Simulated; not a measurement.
## V_C (−1) in a 96-atom cell of SiC (F-43m)

One charge state (−1) of a vacancy in SiC (F-43m), run in a cell of 96 host atoms with 1 C taken out.

Calculated with an electronic-structure code; plane-wave PAW DFT, r2SCAN; relaxation and single points of a defect supercell at fixed charge in a uniform background.

**1. Starting point**

The cell holds 95 atoms: 48 Si and 47 C. Cell: a = 9.242 Å, b = 12.322 Å, c = 12.322 Å, α = 60.0°, β = 60.0°, γ = 60.0°. It derives from SiC (space group F-43m). Nearest the centre at fractional (0.417, 0.562, 0.562): Si84 at 1.89 Å, Si54 at 1.89 Å, Si60 at 1.89 Å, Si53 at 1.89 Å, C77 at 3.08 Å, C85 at 3.08 Å, C48 at 3.08 Å, C46 at 3.08 Å. The cell carries charge −1.

The host's dielectric constants go in as inputs: 7.06 for the electrons alone, 10.43 with the ions, computed on the host (DFPT, PBEsol, on the r2SCAN cell), and a cell off the functional's own equilibrium shifts the ionic part.

The cell's shortest repeat is 9.2 Å.

The run is spin-polarised, with the moment locked to 1 μB.

**2. Relaxing the atoms, r2SCAN**

Random displacements of about 0.05 Å break the site symmetry at the start, so that the relaxation can reach a distorted minimum if there is one. Forces are taken at one point at (¼, ¼, ¼). The cell holds 1 electron more than the neutral one, with a uniform background that keeps it neutral on the whole. The electron count is odd, so at least one spin is unpaired; this run locks the moment at 1 μB.

qm1_M1.relax/input.yaml reads:

```yaml
crystal:
  lattice:
    - [0.0, 2.17829624, 2.17829624]
    - [2.17829624, 0.0, 2.17829624]
    - [2.17829624, 2.17829624, 0.0]
  atoms:
    - { symbol: Si, position: [0.0, 0.0, 0.0] }
    - { symbol: C, position: [0.25, 0.25, 0.25] }
  supercell: [3, 4, 4]
  defects: [{ vacancy: 53 }]
total_charge: -1
basis:
  ecutwfc: 500
  xc_grid: 2
hamiltonian:
  xc: r2scan
  pseudopotentials: { kind: paw, paw: { folder: soft_1 } }
kpoints:
  mp_grid: { grid: [1, 1, 1], shift: [0.25, 0.25, 0.25] }
magnetization:
  spin_polarized: true
  initial_magnetization: 1
  spin_locking: { lock_magnetization: hard }
scf:
  occupations: { method: fixed }
  max_iter: 100
output:
  forces: true
  charged_corrections: { epsilon: 7.06, static_epsilon: 10.43 }
relax:
  f_tol: 0.02
  max_steps: 80
  random_displacement: { amplitude: 0.05, seed: 7931 }
checkpoint:
  write: "../qm1_M1.relax.run"
  compress: false
  write_wavefunctions: true
  write_every: 100000
```

The run is started by

```bash
dft run input.yaml --threads 4 --pin off --max-ram 15073MiB --backend cpu --events-out ev --progress --plain --runs-dir out
```

Numbers of over 12 decimals in the logs are rounded to 6 here.

The log of the run:

```text
[... repeated set-up lines and file paths are left out, and long positions are rounded to six places ...]
Warning: This run holds its total moment fixed (magnetization.spin_locking.lock_magnetization: hard) and mixes its density by anderson or broyden (scf.mixing.algorithm, typed or taken by auto). [...]
Engine: dft, aarch64-unknown-linux-gnu
Pseudopotentials: kind: paw
Pseudopotential: Si, paw, valence charge 4, recommended cutoff 500 eV (meta_gga), soft_1/Si.paw
Pseudopotential: C, paw, valence charge 4, recommended cutoff 500 eV (meta_gga), soft_1/C.paw
Functional definition: r2SCAN
  parameter k0 = 0.174
  parameter k1 = 0.065
  parameter a1 = 4.9479
  exchange = r2scan_x(k0 = k0, k1 = k1, a1 = a1)
  correlation = r2scan_c
Crystal: 95 atoms, lattice volume = 992.252 Å³
Basis set: ecut = 500 eV, 25191 PW (Γ), exchange–correlation on 144×180×180 points (8 copies of the dense FFT grid, shifted against one another)
Bands: 286, of which v1, the nominal top of the filled ones, is band 191 counted from 1 (190 counted from 0)
Symmetry: 1 space group operations
k-points: 1
Non-local potential: Si, projectors of the file, l = 0: 2, l = 1: 2, l = 2: 1
Non-local potential: C, projectors of the file, l = 0: 2, l = 1: 2, l = 2: 1
PAW form: soft (Blöchl's): semilocal exchange-correlation on the pseudo side does not see the compensation charge
PAW frozen core: Si, regenerated for the run's functional (the file was generated under x = pbe(κ = 0.804, μ = 0.219515), c = pbe(β = 0.066725))
PAW frozen core: C, regenerated for the run's functional (the file was generated under x = pbe(κ = 0.804, μ = 0.219515), c = pbe(β = 0.066725))
PAW one-centre angular grid: Si, 302 points (default); XC on 160 Gauss nodes
PAW one-centre angular grid: C, 302 points (default); XC on 219 of its mesh's 2255 points in the sphere
Initial density: superposition of atomic densities (chi_scale 0.1, normalization cell)
Starting moments: Σ|m| = 1 μB on 95 of 95 sites
Initial wavefunctions: pseudopotential atomic-orbital guess
Functional: x = r2scan, c = r2scan; τ floored in thin density (d = 2e-4 eV/Å³)
SCF iter   1: F=—  HF=-42576.048550 eV  |F-HF|=—  |Δ(HF+E_count)|=         —  Δρ=7.14e-2 (↑7.08e-2 ↓7.14e-2)  dr2=2.55e2  dr2_τ=6.60e0  dr2_m=2.96e-2  M=1.000 μB ∫|m|=1.003 μB  β_m=1.20  ethr=3.10e-3  ⟨swp⟩=5.0  Hψ=1962  notcnv=0  defer=184
preconditioner: auto → Resta (q_TF=auto, 2.326 Å⁻¹)  ε∞=3.9  [insulator: Δε(μ)=0.186 eV  Ē_g=13.610 eV  n_scr=206 (ndim 8)  ℏωp=23.0 eV  f_vac=0.000  ε∞_Penn≈3.9]
spin=Collinear: Resta preconditioning applied to the charge; magnetization (m = ρ↑ − ρ↓) channel mixes plain (no charge-response kernel on spin).
SCF iter   2: F=—  HF=-42526.716533 eV  |F-HF|=—  |Δ(HF+E_count)|=    4.93e1  Δρ=4.14e-2 (↑4.14e-2 ↓4.13e-2)  dr2=8.15e1  dr2_τ=3.34e-1  dr2_m=4.03e-3  M=1.000 μB ∫|m|=1.230 μB  β_m=1.20  ethr=3.10e-3  ⟨swp⟩=3.0  Hψ=981  notcnv=0  defer=186  κ⁻¹=1.0e0(r=1)
SCF iter   3: F=—  HF=-42511.279575 eV  |F-HF|=—  |Δ(HF+E_count)|=    1.54e1  Δρ=1.61e-2 (↑1.61e-2 ↓1.59e-2)  dr2=7.48e0  dr2_τ=3.04e-2  dr2_m=3.09e-3  M=1.000 μB ∫|m|=1.800 μB  β_m=1.20  ethr=3.10e-3  ⟨swp⟩=3.0  Hψ=979  notcnv=0  defer=186  κ⁻¹=6.3e-2(r=2)
SCF iter   4: F=—  HF=-42511.974665 eV  |F-HF|=—  |Δ(HF+E_count)|=   6.95e-1  Δρ=1.03e-2 (↑1.03e-2 ↓1.03e-2)  dr2=2.40e0  dr2_τ=1.27e-2  dr2_m=2.52e-3  M=1.000 μB ∫|m|=2.280 μB  β_m=1.20  ethr=1.96e-3  ⟨swp⟩=3.0  Hψ=821  notcnv=0  defer=187  κ⁻¹=5.8e-3(r=3)
SCF iter   5: F=—  HF=-42512.371212 eV  |F-HF|=—  |Δ(HF+E_count)|=   3.97e-1  Δρ=3.04e-3 (↑2.99e-3 ↓3.04e-3)  dr2=2.30e-1  dr2_τ=1.57e-3  dr2_m=1.81e-3  M=1.000 μB ∫|m|=2.648 μB  β_m=1.20  ethr=6.29e-4  ⟨swp⟩=2.5  Hψ=539  notcnv=0  defer=187  κ⁻¹=1.1e-3(r=4)
SCF iter   6: F=—  HF=-42512.434374 eV  |F-HF|=—  |Δ(HF+E_count)|=   6.32e-2  Δρ=7.91e-4 (↑7.91e-4 ↓7.26e-4)  dr2=1.93e-2  dr2_τ=1.09e-4  dr2_m=2.87e-4  M=1.000 μB ∫|m|=2.573 μB  β_m=1.20  ethr=6.05e-5  ⟨swp⟩=3.0  Hψ=680  notcnv=0  defer=187  κ⁻¹=8.5e-5(r=5)
SCF iter   7: F=—  HF=-42512.438026 eV  |F-HF|=—  |Δ(HF+E_count)|=   3.65e-3  Δρ=4.56e-4 (↑4.45e-4 ↓4.56e-4)  dr2=4.59e-3  dr2_τ=3.19e-5  dr2_m=3.92e-5  M=1.000 μB ∫|m|=2.508 μB  β_m=1.20  ethr=5.06e-6  ⟨swp⟩=3.0  Hψ=727  notcnv=0  defer=187  κ⁻¹=2.0e-5(r=6)
SCF iter   8: F=—  HF=-42512.438597 eV  |F-HF|=—  |Δ(HF+E_count)|=   5.72e-4  Δρ=2.27e-4 (↑2.27e-4 ↓2.14e-4)  dr2=1.31e-3  dr2_τ=9.21e-6  dr2_m=1.50e-5  M=1.000 μB ∫|m|=2.514 μB  β_m=1.20  ethr=1.20e-6  ⟨swp⟩=2.0  Hψ=875  notcnv=0  defer=187  κ⁻¹=3.9e-6(r=7)
SCF iter   9: F=—  HF=-42512.439078 eV  |F-HF|=—  |Δ(HF+E_count)|=   4.80e-4  Δρ=7.88e-5 (↑7.09e-5 ↓7.88e-5)  dr2=2.08e-4  dr2_τ=9.56e-7  dr2_m=4.93e-6  M=1.000 μB ∫|m|=2.528 μB  β_m=1.20  ethr=3.44e-7  ⟨swp⟩=2.0  Hψ=727  notcnv=0  defer=187  κ⁻¹=1.1e-6(r=8)
SCF iter  10: F=—  HF=-42512.439163 eV  |F-HF|=—  |Δ(HF+E_count)|=   8.50e-5  Δρ=2.57e-5 (↑2.57e-5 ↓2.47e-5)  dr2=2.17e-5  dr2_τ=1.16e-7  dr2_m=1.23e-6  M=1.000 μB ∫|m|=2.523 μB  β_m=1.20  ethr=5.47e-8  ⟨swp⟩=2.5  Hψ=716  notcnv=0  defer=187  κ⁻¹=4.4e-7(r=8)
SCF iter  11: F=—  HF=-42512.439173 eV  |F-HF|=—  |Δ(HF+E_count)|=   1.05e-5  Δρ=1.83e-5 (↑1.83e-5 ↓1.45e-5)  dr2=1.13e-5  dr2_τ=3.19e-8  dr2_m=4.86e-7  M=1.000 μB ∫|m|=2.522 μB  β_m=1.20  ethr=2.62e-9  ⟨swp⟩=4.5  Hψ=1631  notcnv=0  κ⁻¹=9.0e-7(r=8)
SCF iter  12: F=—  HF=-42512.439178 eV  |F-HF|=—  |Δ(HF+E_count)|=   4.67e-6  Δρ=1.27e-5 (↑1.27e-5 ↓8.72e-6)  dr2=5.13e-6  dr2_τ=1.09e-8  dr2_m=1.79e-7  M=1.000 μB ∫|m|=2.522 μB  β_m=1.20  ethr=2.62e-9  ⟨swp⟩=4.5  Hψ=1629  notcnv=0  κ⁻¹=5.6e-7(r=8)
SCF iter  13: F=-42512.439179 eV  HF=-42512.439179 eV  |F-HF|=3.14e-7  |Δ(HF+E_count)|=   1.55e-6  Δρ=7.63e-6 (↑7.63e-6 ↓5.93e-6)  dr2=2.11e-6  dr2_τ=3.15e-9  dr2_m=3.57e-8  M=1.000 μB ∫|m|=2.523 μB  ethr=1.35e-9  ⟨swp⟩=4.0  Hψ=1628  notcnv=0
SCF 1 converged in 13 iterations: F = -42512.439179 eV  dr2 = 2.11e-6
  greatest PAW one-centre occupation: 0.670 electrons in one spin orbital (limit 2), on the C atom at site 51 (counted from 0), in its partial waves of l = 0
relax step   1: F+E_penalty+E_count = -42512.43917905 eV  Δ(F+E_penalty+E_count) = +0.000e0 eV  max|allowed force component| = 2.026e0 eV/Å  Δτ_max = 0.0000 Å  (13 SCF iters, dr2 threshold 1.00e-5 eV, accepted)
[... the SCF cycles and remarks between the steps are left out from here to the last step ...]
relax step   2: F+E_penalty+E_count = -42514.79236508 eV  Δ(F+E_penalty+E_count) = -2.353e0 eV  max|allowed force component| = 1.277e0 eV/Å  Δτ_max = 0.1019 Å  (8 SCF iters, dr2 threshold 1.00e-4 eV, accepted)
[...]
SCF iter   1: F=—  HF=-42515.696410 eV  |F-HF|=—  |Δ(HF+E_count)|=         —  Δρ=8.31e-5 (↑8.31e-5 ↓7.90e-5)  dr2=3.34e-4  dr2_τ=4.32e-5  dr2_m=2.58e-6  M=1.000 μB ∫|m|=1.181 μB  β_m=1.20  ethr=6.81e-7  ⟨swp⟩=5.0  Hψ=1094  notcnv=0  defer=187
SCF iter   2: F=—  HF=-42515.696421 eV  |F-HF|=—  |Δ(HF+E_count)|=   1.08e-5  Δρ=5.86e-5 (↑5.86e-5 ↓5.71e-5)  dr2=1.55e-4  dr2_τ=1.61e-7  dr2_m=1.61e-7  M=1.000 μB ∫|m|=1.181 μB  β_m=1.20  ethr=8.77e-8  ⟨swp⟩=2.0  Hψ=629  notcnv=0  defer=186  κ⁻¹=1.0e0(r=1)
SCF iter   3: F=—  HF=-42515.696368 eV  |F-HF|=—  |Δ(HF+E_count)|=   5.32e-5  Δρ=2.90e-5 (↑2.87e-5 ↓2.90e-5)  dr2=3.25e-5  dr2_τ=5.67e-8  dr2_m=3.28e-8  M=1.000 μB ∫|m|=1.180 μB  β_m=1.20  ethr=4.07e-8  ⟨swp⟩=2.0  Hψ=639  notcnv=0  defer=182  κ⁻¹=1.8e-1(r=2)
SCF iter   4: F=—  HF=-42515.695645 eV  |F-HF|=—  |Δ(HF+E_count)|=   7.23e-4  Δρ=1.16e-5 (↑1.06e-5 ↓1.16e-5)  dr2=4.67e-6  dr2_τ=1.21e-8  dr2_m=3.68e-8  M=1.000 μB ∫|m|=1.180 μB  β_m=1.20  ethr=8.52e-9  ⟨swp⟩=2.0  Hψ=677  notcnv=0  defer=182  κ⁻¹=1.0e-2(r=3)
SCF iter   5: F=—  HF=-42515.695646 eV  |F-HF|=—  |Δ(HF+E_count)|=   8.08e-7  Δρ=4.50e-6 (↑4.23e-6 ↓4.50e-6)  dr2=7.08e-7  dr2_τ=2.29e-9  dr2_m=6.51e-9  M=1.000 μB ∫|m|=1.181 μB  β_m=1.20  ethr=1.22e-9  ⟨swp⟩=2.5  Hψ=757  notcnv=0  defer=182  κ⁻¹=1.4e-3(r=4)
SCF iter   6: F=—  HF=-42515.695646 eV  |F-HF|=—  |Δ(HF+E_count)|=   1.62e-7  Δρ=2.05e-6 (↑2.05e-6 ↓1.95e-6)  dr2=1.25e-7  dr2_τ=4.92e-10  dr2_m=2.13e-9  M=1.000 μB ∫|m|=1.180 μB  β_m=1.20  ethr=1.86e-10  ⟨swp⟩=2.0  Hψ=675  notcnv=0  defer=182  κ⁻¹=4.7e-4(r=5)
SCF iter   7: F=-42515.695646 eV  HF=-42515.695646 eV  |F-HF|=4.07e-9  |Δ(HF+E_count)|=   3.35e-8  Δρ=1.09e-6 (↑1.09e-6 ↓1.03e-6)  dr2=3.76e-8  dr2_τ=1.31e-10  dr2_m=2.03e-10  M=1.000 μB ∫|m|=1.180 μB  ethr=2.62e-11  ⟨swp⟩=4.0  Hψ=1612  notcnv=0
SCF 10 converged in 7 iterations: F = -42515.695646 eV  dr2 = 3.76e-8
relax step  10: F+E_penalty+E_count = -42515.69564634 eV  Δ(F+E_penalty+E_count) = -2.352e-4 eV  max|allowed force component| = 6.522e-3 eV/Å  Δτ_max = 0.0034 Å  (7 SCF iters, accepted)
NSCF: frozen V_eff on 1 k-points
the band table was solved once a step of the walk had ended and its energy, with any forces and stress, was formed, with the checks that follow a solve (3067 applications of the Hamiltonian). They found nothing against the state; [...]
iter 1 solved again at ethr=9.87e-12 eV; its pass at ethr=3.10e-3 eV (dr2=3.76e-8 eV) is discarded
SCF iter   1: F=—  HF=-42515.695646 eV  |F-HF|=—  |Δ(HF+E_count)|=         —  Δρ=1.09e-6 (↑1.09e-6 ↓1.03e-6)  dr2=3.76e-8  dr2_τ=1.31e-10  dr2_m=2.02e-10  M=1.000 μB ∫|m|=1.180 μB  β_m=1.20  ethr=9.87e-12  ⟨swp⟩=1.0  Hψ=1588  notcnv=0
SCF iter   2: F=-42515.695646 eV  HF=-42515.695646 eV  |F-HF|=5.15e-9  |Δ(HF+E_count)|=   4.34e-9  Δρ=7.80e-7 (↑7.80e-7 ↓7.65e-7)  dr2=1.92e-8  dr2_τ=6.89e-11  dr2_m=1.50e-11  M=1.000 μB ∫|m|=1.180 μB  ethr=9.87e-12  ⟨swp⟩=3.0  Hψ=1002  notcnv=0
SCF 11 converged in 2 iterations: F = -42515.695646 eV  dr2 = 1.92e-8
NSCF: frozen V_eff on 1 k-points
the band table was solved once a step of the walk had ended and its energy, with any forces and stress, was formed, with the checks that follow a solve (1811 applications of the Hamiltonian). They found nothing against the state; [...]
SCF converged after 2 iterations
Stability not checked: this state was not tested for a lower state beside it, because the mixer in use, unlike msr1, does not test its closes by its own steps (another_mixer; see scf.mixing.algorithm and scf.lower_state_search)
Magnetization: 1.0000 μB (191.0000 up, 190.0000 down)
Absolute magnetization: 1.1841 μB (∫|ρ↑−ρ↓|, with the PAW one-centre terms)
Spin contamination: 0.0145 ħ² per cell (⟨S²⟩ above its minimum at these occupations)
Per-site moments (μB) at R_I (Å): [(0.000236644, 0.777586), (-0.000127364, 0.778865), (9.834184082380548e-6, 0.777233), [... 92 left out ...]
Free energy (F): -42515.695646 eV
Harris-Foulkes:  -42515.695646 eV  (|F-HF|=5.15e-9)
Internal energy: -42515.695646 eV  (E = F + TS)
E sigma→0 (E₀):  -42515.695646 eV
Fermi energy:    11.099741 (↑ 11.099741, ↓ 10.827559) eV
--- Per-component energies (eV) ---
  E_band       = 1200.748797
  E_kinetic    = 6338.526936
  E_local      = -4581.278885  (includes V_loc(G=0)·N_el)
  E_nonlocal   = 2089.748433
  E_hartree    = 1567.207704
  E_xc         = -4827.429837
  E_vxc        = -5598.505935  (∫ρ·V_xc dr)
  E_paw        = -29654.724849  (= ΣΔE_a)
  E_vpaw       = -442.526676  (= ΣTr[D̂ρ^β])
  E_aug_tail   = 0.000700  (compensation charges beyond the density's cutoff)
  E_vtau       = 260.369076  (kinetic-family band-sum trace: ∫τ·v_τ [+ j·A + Jᵃ·Aᵃ] dr)
  E_ewald      = -13442.912688
  E_core_change = -4.833161  (= ΣΔE_core)
  E_smearing   = -0.000000  (= −TS)
  E_closure    = 0.000000  (closes the sum)
  E_deformation_potential = -17.954959  (in the stress; not in F)
  Σ components = -42515.695646   (vs F -42515.695646, Δ=0.00e0)
--- Forces (eV/Å), atoms counted from 1 ---
  atom   1  Si    -0.00209627    -0.00007476    -0.00018244
  atom   2  C     -0.00161623    -0.00101775     0.00029630
  [... 43 atoms left out ...]
  atom  46  C     -0.00267235    -0.00035092    -0.00283024
  [... 5 atoms left out ...]
  atom  52  C     -0.00060611     0.00026645     0.00137309
  atom  53  Si     0.00107069     0.00132369    -0.00199467
  atom  54  Si    -0.00271926    -0.00034779     0.00263340
  [... 4 atoms left out ...]
  atom  59  C      0.00436353    -0.00215129     0.00122128
  atom  60  Si    -0.00067732    -0.00587770     0.00460498
  [... 16 atoms left out ...]
  atom  77  C     -0.00239874     0.00203690     0.00222453
  [... 5 atoms left out ...]
  atom  83  C     -0.00072035     0.00042244    -0.00090234
  atom  84  Si     0.00184826     0.00067571    -0.00460970
  atom  85  C     -0.00193700    -0.00172309     0.00023733
  [... 10 atoms left out ...]
  max |Σ_I F_I| component: 1.58e-2 eV/Å
--- Charged-cell corrections in eV (Makov–Payne, q = -1.000 e, ε = 10.430) ---
  F (periodic)     = -42515.695646  (uncorrected; the corrections below are reported, never added to it)
  E_corr1          = +0.197178  (monopole, q²α_M/2εL)
  F Makov-Payne    = -42515.498469  (F + E_corr1; no measured alignment; for a localised charge, not one spread in a band: unchecked)
  no potential alignment in this run, which stands beside a crystal: run the host's input off dft write-host-input, and read the two finished runs by dft place-levels (neither reads a slab, a wire or a sheet, whose cell leaves a vacuum)
--- Band table (eV) ---
  k-point 0 ↑: bands = ["-6.7831", "-5.9578", "-5.7000", "-5.6926", [... 278 left out ...] "17.8837", "17.8954", "17.9120", "17.9265"]
  k-point 0 ↓: bands = ["-6.7749", "-5.9500", "-5.6953", "-5.6852", [... 278 left out ...] "17.8907", "17.9156", "17.9178", "17.9391"]
--- Relaxed structure (10 steps of the walk, 10 accepted, 0 SCFs on fresh bases) ---
  F+E_penalty+E_count = -42515.69564634 eV   max|allowed force component| = 6.522e-3 eV/Å
  atoms:
    - { symbol: Si, position: [0.000365, -2.299062995597128e-5, 5.3450519406555524e-5] }
    - { symbol: C, position: [0.083311, 0.062705, 0.062784] }
    [... 43 atoms left out ...]
    - { symbol: C, position: [0.419101, 0.309577, 0.560736] }
    [... 5 atoms left out ...]
    - { symbol: C, position: [0.419090, 0.560665, 0.309597] }
    - { symbol: Si, position: [0.342458, 0.497376, 0.497355] }
    - { symbol: Si, position: [0.328001, 0.525326, 0.733496] }
    [... 4 atoms left out ...]
    - { symbol: C, position: [0.416283, 0.802503, 0.323648] }
    - { symbol: Si, position: [0.328311, 0.733002, 0.525489] }
    [... 16 atoms left out ...]
    - { symbol: C, position: [0.754713, 0.309278, 0.560790] }
    [... 5 atoms left out ...]
    - { symbol: C, position: [0.754852, 0.560745, 0.309206] }
    - { symbol: Si, position: [0.664966, 0.497819, 0.497663] }
    - { symbol: C, position: [0.751370, 0.561712, 0.561794] }
    [... 10 atoms left out ...]
```

Wall time 7.4 min (4 threads of Arm Neoverse V2, shared host); peak memory 4.3 GiB; 29 min of CPU time.

The steps of the relaxation:

```
step  energy less that of the first step (eV)  largest force component (eV/Å)
   1                                   0.0000                          2.0259
   2                                  -2.3532                          1.2772
   3                                  -3.1135                          0.4937
   4                                  -3.1901                          0.4092
   5                                  -3.1978                          0.4507
   6                                  -3.2460                          0.1391
   7                                  -3.2528                          0.0880
   8                                  -3.2547                          0.0684
   9                                  -3.2562                          0.0240
  10                                  -3.2565                          0.0065
```

The atoms that moved most (Å, from the sites as typed, ahead of the random displacement, the mean shift of all atoms taken out):

```
atom      dx      dy      dz  length
Si60   0.075   0.186  -0.183   0.272
Si54   0.078  -0.182   0.183   0.270
 C48   0.012  -0.092   0.092   0.130
 C59   0.011   0.092  -0.092   0.130
Si53  -0.045   0.034   0.034   0.066
Si84  -0.038  -0.034  -0.032   0.061
Si35  -0.002   0.041  -0.041   0.058
Si41  -0.002  -0.041   0.041   0.058
```

The largest force component ends at 0.0065 eV/Å, within the tolerance of 0.02 eV/Å. The energy fell by 3.26 eV, counted from the randomly displaced start.

The atoms nearest to the centre after the run:

```
atom  distance (Å)
Si60         1.728
Si54         1.733
Si53         1.872
Si84         1.875
 C59         2.950
 C48         2.951
 C22         3.070
 C85         3.084
 C30         3.106
 C24         3.108
 C61         3.109
 C55         3.110
 C46         3.116
 C52         3.117
 C77         3.122
 C83         3.123
```

Among the atoms that came to bonding distance: Si54–Si60 2.56 Å (from 3.08).

[end of part 1 of 2]

[Logs are printed without paths, hosts, clocks, repeated set-up lines and the standing remarks that a program may print on its own settings, such as how far it seeks lower states.]

[Hosts, paths, dates, database ids (printed as entryN), source tags and the programs' standing remarks are cut or masked in the printed files.]

[A defect's name tells the site on which it was built; relaxed atoms can leave that site.]

[For some hosts the program warned that the k-mesh of the response run may be too coarse for force constants and the static dielectric constant; such warnings are not shown here.]
